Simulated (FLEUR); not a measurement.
**Collinear magnetic orders of SmP with FLEUR**

Does SmP prefer parallel or opposed moments?

Calculated with FLEUR MaX-R8.1; PBE with U = 6 eV on Sm f; all-electron FLAPW, Dirac cores, scalar-relativistic bands.

Report form: the programs' logs are mostly left out.

## Step 1: The structure

It takes space group Fm-3m (No. 225, cubic). The conventional cell has a = 5.760 Å, b = 5.760 Å, c = 5.760 Å, α = 90.00°, β = 90.00°, γ = 90.00°. Nearest to Sm lie 6 P at 2.88 Å. Nearest to P lie 6 Sm at 2.88 Å. Farther neighbours are not listed.

Coordinates:

```
Sm P
1.0
     0.00000    2.88000    2.88000
     2.88000    0.00000    2.88000
     2.88000    2.88000    0.00000
Sm P
1 1
Direct
  0.00000 0.00000 0.00000
  0.50000 0.50000 0.50000
```

## Step 2: Order 1, typed as ferro +

The parallel start is the test of whether parallel moments hold. The U counters the self-interaction that shrinks the moments of a localised shell.

The file n_mmp_mat seeds the f occupations with whole cubic orbitals by Hund's first rule, so that the U acts from the first pass. inpgen writes inp.xml from crystal.txt; cutoffs, mixing, functional, smearing and local orbitals are then set in the file. The k list default-1 (kpts.xml, not shown) is a Γ-centred 8×8×8 mesh; where the ranks do not divide the number of points, some are split in two of half the weight.

File inp.xml:

```
<?xml version="1.0" encoding="UTF-8" standalone="no"?>
<fleurInput fleurInputVersion="0.39">
   <comment>
      SmP
   </comment>
   <calculationSetup>
      <cutoffs Kmax="3.6" Gmax="10.8" GmaxXC="10.8" numbands="0"/>
      <scfLoop itmax="130" minDistance="0.0001" maxIterBroyd="15" imix="Anderson" alpha="0.05" precondParam="0.0" spinf="2.0" sdNocoIR="T"/>
      <coreElectrons ctail="T" frcor="F" kcrel="0" coretail_lmax="0"/>
      <xcFunctional name="pbe" relativisticCorrections="F"/>
      <magnetism jspins="2"/>
      <soc l_soc="F" theta="0.0" phi="0.0" spav="F"/>
      <expertModes spex="0" secvar="F"/>
      <geometryOptimization l_f="F" forcealpha="1.0" forcemix="BFGS" epsdisp="0.00001" epsforce="0.00001"/>
      <ldaU l_linMix="F" mixParam="0.05" spinf="1.0"/>
   </calculationSetup>
   <cell>
      <bzIntegration valenceElectrons="21.0" mode="hist" fermiSmearingEnergy="0.00110248">
         <kPointListSelection listName="default-1"/>
         <xi:include xmlns:xi="http://www.w3.org/2001/XInclude" href="kpts.xml"> </xi:include>
      </bzIntegration>
      <xi:include xmlns:xi="http://www.w3.org/2001/XInclude" href="sym.xml"> </xi:include>
      <bulkLattice scale="1.0">
         <bravaisMatrix>
            <row-1>    0.0000000000000000     5.4424112388479990     5.4424112388479990</row-1>
            <row-2>    5.4424112388479990     0.0000000000000000     5.4424112388479990</row-2>
            <row-3>    5.4424112388479990     5.4424112388479990     0.0000000000000000</row-3>
         </bravaisMatrix>
      </bulkLattice>
   </cell>
   <atomSpecies>
      <species name="Samarium (5.001" element="Sm" atomicNumber="62">
         <mtSphere radius="2.8" gridPoints="925" logIncrement="0.014"/>
         <atomicCutoffs lmax="10" lnonsphr="8"/>
         <electronConfig flipSpins="F">
            <coreConfig>(1s1/2) (2s1/2) (2p1/2) (2p3/2) (3s1/2) (3p1/2) (3p3/2) (4s1/2) (3d3/2) (3d5/2) (4p1/2) (4p3/2) (4d3/2) (4d5/2)</coreConfig>
            <valenceConfig>(5s1/2) (5p1/2) (5p3/2) (6s1/2) (4f5/2) (4f7/2)</valenceConfig>
            <stateOccupation state="(4f5/2)" spinUp="2.0719285714286" spinDown="0.4995"/>
            <stateOccupation state="(4f7/2)" spinUp="3.4285714285714" spinDown="0.0"/>
         </electronConfig>
         <energyParameters s="6" p="6" d="5" f="4"/>
         <ldaU l="3" U="6.0" J="0.0" l_amf="F"/>
         <lo type="SCLO" l="0" n="5" eDeriv="0"/>
         <lo type="SCLO" l="1" n="5" eDeriv="0"/>
      </species>
      <species name="Phosphorous (P)" element="P" atomicNumber="15">
         <mtSphere radius="2.09" gridPoints="691" logIncrement="0.017"/>
         <atomicCutoffs lmax="8" lnonsphr="6"/>
         <electronConfig flipSpins="F">
            <coreConfig>(1s1/2) (2s1/2) (2p1/2) (2p3/2)</coreConfig>
            <valenceConfig>(3s1/2) (3p1/2) (3p3/2)</valenceConfig>
            <stateOccupation state="(3p1/2)" spinUp="0.500000" spinDown="0.500000"/>
            <stateOccupation state="(3p3/2)" spinUp="1.000000" spinDown="1.000000"/>
         </electronConfig>
         <energyParameters s="3" p="3" d="3" f="4"/>
      </species>
   </atomSpecies>
   <atomGroups>
      <atomGroup species="Samarium (5.001">
         <relPos label="                   1">.0000000000 .0000000000 .0000000000</relPos>
         <force calculate="T" relaxXYZ="TTT"/>
      </atomGroup>
      <atomGroup species="Phosphorous (P)">
         <relPos label="                   2">1.000/2.000 1.000/2.000 1.000/2.000</relPos>
         <force calculate="T" relaxXYZ="TTT"/>
      </atomGroup>
   </atomGroups>
   <output dos="F" band="F" slice="F">
      <bandDOS minEnergy="-.5*Htr" maxEnergy="0.5*Htr" sigma="0.015" storeEVData="T"/>
      <plotting iplot="0" polar="F">
         <plot TwoD="T" vec1="  1.0  0.0  0.0" vec2="  0.0  1.0  0.0" vec3="  0.0  0.0  1.0" zero="  0.0  0.0  0.0" file="plot"/>
      </plotting>
      <moessbauerParams electricFieldGradient="F" isomerShift="F" coreHyperfine="F" valenceHyperfine="F"/>
   </output>
</fleurInput>
```

File crystal.txt:

```
SmP
&input film=F cartesian=F /
0.00000000000  2.88000000000  2.88000000000
2.88000000000  0.00000000000  2.88000000000
2.88000000000  2.88000000000  0.00000000000
1.8897261246
1.0 1.0 1.0

2
62 0.00000000000  0.00000000000  0.00000000000 : 5.001
15 0.50000000000  0.50000000000  0.50000000000

&kpt div1=8 div2=8 div3=8 gamma=T /
```

Run with:

```
$ OMP_NUM_THREADS=1 inpgen -f crystal.txt > inpgen.log  # inp.xml is then edited as shown
$ OMP_NUM_THREADS=1 mpirun -n 4 fleur_MPI > fleur.log
```

Wall time 28 s (4 MPI ranks of Arm Neoverse V1, shared host); peak memory 0.26 GiB; 1.9 min of CPU time.

Numbers from this step:

| Quantity | Value |
| --- | --- |
| free energy | -293253.4679 eV |
| program's band gap on this mesh (in a metal only a level spacing) | 0 eV |
| magnetization | 5.195 μB |
| final state | ferromagnetic, with opposed induced moments |
| largest moment | 5.321 μB |

After 35 cycles the largest moment stands at 5.32 μB.

## Step 3: Start 2: antiferro q=(0,0,1/2) +-

An opposed order shows whether neighbours prefer unlike signs.

This order needs a doubled cell of 4 atoms. The mesh is halved along the doubled vector, so that both cells sample the same points. The k list default-1 (kpts.xml, not shown) is a Γ-centred 8×8×4 mesh.

Edit inp.xml of step 2 so:

```diff
@@ -17,3 +17,3 @@
    <cell>
-      <bzIntegration valenceElectrons="21.0" mode="hist" fermiSmearingEnergy="0.00110248">
+      <bzIntegration valenceElectrons="42.0" mode="hist" fermiSmearingEnergy="0.00110248">
          <kPointListSelection listName="default-1"/>
@@ -26,3 +26,3 @@
             <row-2>    5.4424112388479990     0.0000000000000000     5.4424112388479990</row-2>
-            <row-3>    5.4424112388479990     5.4424112388479990     0.0000000000000000</row-3>
+            <row-3>   10.8848224776959981    10.8848224776959981     0.0000000000000000</row-3>
          </bravaisMatrix>
@@ -39,2 +39,16 @@
             <stateOccupation state="(4f7/2)" spinUp="3.4285714285714" spinDown="0.0"/>
+         </electronConfig>
+         <energyParameters s="6" p="6" d="5" f="4"/>
+         <ldaU l="3" U="6.0" J="0.0" l_amf="F"/>
+         <lo type="SCLO" l="0" n="5" eDeriv="0"/>
+         <lo type="SCLO" l="1" n="5" eDeriv="0"/>
+      </species>
+      <species name="Samarium (-5.001" element="Sm" atomicNumber="62">
+         <mtSphere radius="2.8" gridPoints="925" logIncrement="0.014"/>
+         <atomicCutoffs lmax="10" lnonsphr="8"/>
+         <electronConfig flipSpins="F">
+            <coreConfig>(1s1/2) (2s1/2) (2p1/2) (2p3/2) (3s1/2) (3p1/2) (3p3/2) (4s1/2) (3d3/2) (3d5/2) (4p1/2) (4p3/2) (4d3/2) (4d5/2)</coreConfig>
+            <valenceConfig>(5s1/2) (5p1/2) (5p3/2) (6s1/2) (4f5/2) (4f7/2)</valenceConfig>
+            <stateOccupation state="(4f5/2)" spinUp="0.4995" spinDown="2.0719285714286"/>
+            <stateOccupation state="(4f7/2)" spinUp="0.0" spinDown="3.4285714285714"/>
          </electronConfig>
@@ -62,4 +76,9 @@
       </atomGroup>
+      <atomGroup species="Samarium (-5.001">
+         <relPos label="                   2">.0000000000 .0000000000 1.000/2.000</relPos>
+         <force calculate="T" relaxXYZ="TTT"/>
+      </atomGroup>
       <atomGroup species="Phosphorous (P)">
-         <relPos label="                   2">1.000/2.000 1.000/2.000 1.000/2.000</relPos>
+         <relPos label="                   3">1.000/2.000 1.000/2.000 1.000/4.000</relPos>
+         <relPos label="                   4">1.000/2.000 1.000/2.000 -1.000/4.000</relPos>
          <force calculate="T" relaxXYZ="TTT"/>
```

File crystal.txt:

```
SmP
&input film=F cartesian=F /
0.00000000000  2.88000000000  2.88000000000
2.88000000000  0.00000000000  2.88000000000
5.76000000000  5.76000000000  0.00000000000
1.8897261246
1.0 1.0 1.0

4
62 0.00000000000  0.00000000000  0.00000000000 : 5.001
62 0.00000000000  0.00000000000  0.50000000000 : -5.001
15 0.50000000000  0.50000000000  0.25000000000
15 0.50000000000  0.50000000000  0.75000000000

&kpt div1=8 div2=8 div3=4 gamma=T /
```

The job ended after 3.9 min (4 MPI ranks; peak memory 0.49 GiB; 16 min of CPU time).

Spin moment in the muffin-tin sphere by atom:

| atom | spin moment in the muffin-tin sphere (μB) |
| --- | --- |
| Sm1 | 5.11 |
| Sm2 | -5.11 |
| P3 | 0.00 |
| P4 | 0.00 |

This step gave:

```yaml
free_energy: -586510.4845 eV
program_s_band_gap_on_this_mesh_in_a_metal_only_a_level_spacing: 0.02433 eV
magnetization: 0 μB
final_state: antiferromagnetic
```

It lies 1774 meV a seeded atom under the first start (under a U so large a difference can come mostly from another filling of the orbitals), and its largest moment is 5.11 μB against 5.32 μB.

## Step 4: Order 3, typed as antiferro q=(0,1/2,1/2) +-

Reversing part of the moments tests the sign of the couplings between them.

The cell is doubled to 4 atoms to hold this order. The mesh is halved along the doubled vector, so that both cells sample the same points. The k list default-1 (kpts.xml, not shown) is a Γ-centred 8×4×8 mesh.

Edit inp.xml of step 3 so:

```diff
@@ -25,4 +25,4 @@
             <row-1>    0.0000000000000000     5.4424112388479990     5.4424112388479990</row-1>
-            <row-2>    5.4424112388479990     0.0000000000000000     5.4424112388479990</row-2>
-            <row-3>   10.8848224776959981    10.8848224776959981     0.0000000000000000</row-3>
+            <row-2>   10.8848224776959981     0.0000000000000000    10.8848224776959981</row-2>
+            <row-3>   10.8848224776959981     5.4424112388479990     5.4424112388479990</row-3>
          </bravaisMatrix>
@@ -77,3 +77,3 @@
       <atomGroup species="Samarium (-5.001">
-         <relPos label="                   2">.0000000000 .0000000000 1.000/2.000</relPos>
+         <relPos label="                   2">.0000000000 1.000/2.000 .0000000000</relPos>
          <force calculate="T" relaxXYZ="TTT"/>
@@ -81,4 +81,7 @@
       <atomGroup species="Phosphorous (P)">
-         <relPos label="                   3">1.000/2.000 1.000/2.000 1.000/4.000</relPos>
-         <relPos label="                   4">1.000/2.000 1.000/2.000 -1.000/4.000</relPos>
+         <relPos label="                   3">1.000/2.000 .0000000000 1.000/2.000</relPos>
+         <force calculate="T" relaxXYZ="TTT"/>
+      </atomGroup>
+      <atomGroup species="Phosphorous (P)">
+         <relPos label="                   4">1.000/2.000 1.000/2.000 1.000/2.000</relPos>
          <force calculate="T" relaxXYZ="TTT"/>
```

File crystal.txt:

```
SmP
&input film=F cartesian=F /
0.00000000000  2.88000000000  2.88000000000
5.76000000000  0.00000000000  5.76000000000
5.76000000000  2.88000000000  2.88000000000
1.8897261246
1.0 1.0 1.0

4
62 0.00000000000  0.00000000000  0.00000000000 : 5.001
62 0.00000000000  0.50000000000  0.00000000000 : -5.001
15 0.50000000000  0.00000000000  0.50000000000
15 0.50000000000  0.50000000000  0.50000000000

&kpt div1=8 div2=4 div3=8 gamma=T /
```

The job ended after 8.1 min (4 MPI ranks; peak memory 0.51 GiB; 32 min of CPU time).

Spin moment in the muffin-tin sphere by atom:

| atom | spin moment in the muffin-tin sphere (μB) |
| --- | --- |
| Sm1 | 5.09 |
| Sm2 | -5.09 |
| P3 | 0.03 |
| P4 | -0.03 |

Numbers from this step:

```yaml
free_energy: -586510.4767 eV
program_s_band_gap_on_this_mesh_in_a_metal_only_a_level_spacing: 0.02596 eV
magnetization: 0 μB
final_state: antiferromagnetic
```

It lies 1770 meV a seeded atom under the first start (under a U so large a difference can come mostly from another filling of the orbitals), and its largest moment is 5.09 μB against 5.32 μB.

## Step 5: The states side by side

Free energies are divided by the number of seeded atoms, so that cells of unlike size compare. Wavevectors q in the names are fractions of the primitive cell's reciprocal vectors.

Orders:

```csv
start,final state,typed order kept,energy over the lowest (meV a seeded atom),largest sphere moment (μB),net moment (μB a primitive cell),mesh matched,CPU time (s)
ferro +,"ferromagnetic, with opposed induced moments",yes,1774,5.321,5.195,yes,112.5
"antiferro q=(0,0,1/2) +-",antiferromagnetic,yes,0,5.114,0,yes,941.9
"antiferro q=(0,1/2,1/2) +-",antiferromagnetic,yes,3.874,5.093,0,yes,1939
```

Eigenvalues of the occupation matrices of the first corrected atom:

```csv
start,majority spin,minority spin
ferro +,0.99 0.99 0.99 0.99 0.45 0.45 0.45,0.01 0.01 0.01 0.00 0.00 0.00 0.00
"antiferro q=(0,0,1/2) +-",1.00 0.99 0.99 0.99 0.99 0.04 0.04,0.01 0.01 0.01 0.00 0.00 0.00 0.00
"antiferro q=(0,1/2,1/2) +-",0.99 0.99 0.99 0.99 0.99 0.04 0.03,0.01 0.01 0.01 0.00 0.00 0.00 0.00
```

## Step 6: What came out

```json
{
 "moments, largest by run": "5.32, 5.11, 5.09 μB",
 "spread of the energies": "1774 meV a seeded atom"
}
```

**Reading.** No order can be named lowest. Under a U these runs seem to end in unlike orbital states: the occupations of the corrected shell differ between them, or their energies lie too far apart for exchange. The differences are then no exchange energies. Open f shells have many stationary orbital fillings, so the state need not be the lowest, and spin-only moments miss the orbital part.

[Logs and program files are shortened in this print: banners, set-up blocks, solver, clock and traceback lines can be left out without a mark of their own.]

[Logs are printed without paths, hosts, clocks, repeated set-up lines and the standing remarks that a program may print on its own settings, such as how far it seeks lower states.]

[Hosts, paths, dates, database ids (printed as entryN), source tags and the programs' standing remarks are cut or masked in the printed files.]

[Where a cell is said to come from a database of computed structures, the database is the Materials Project.]
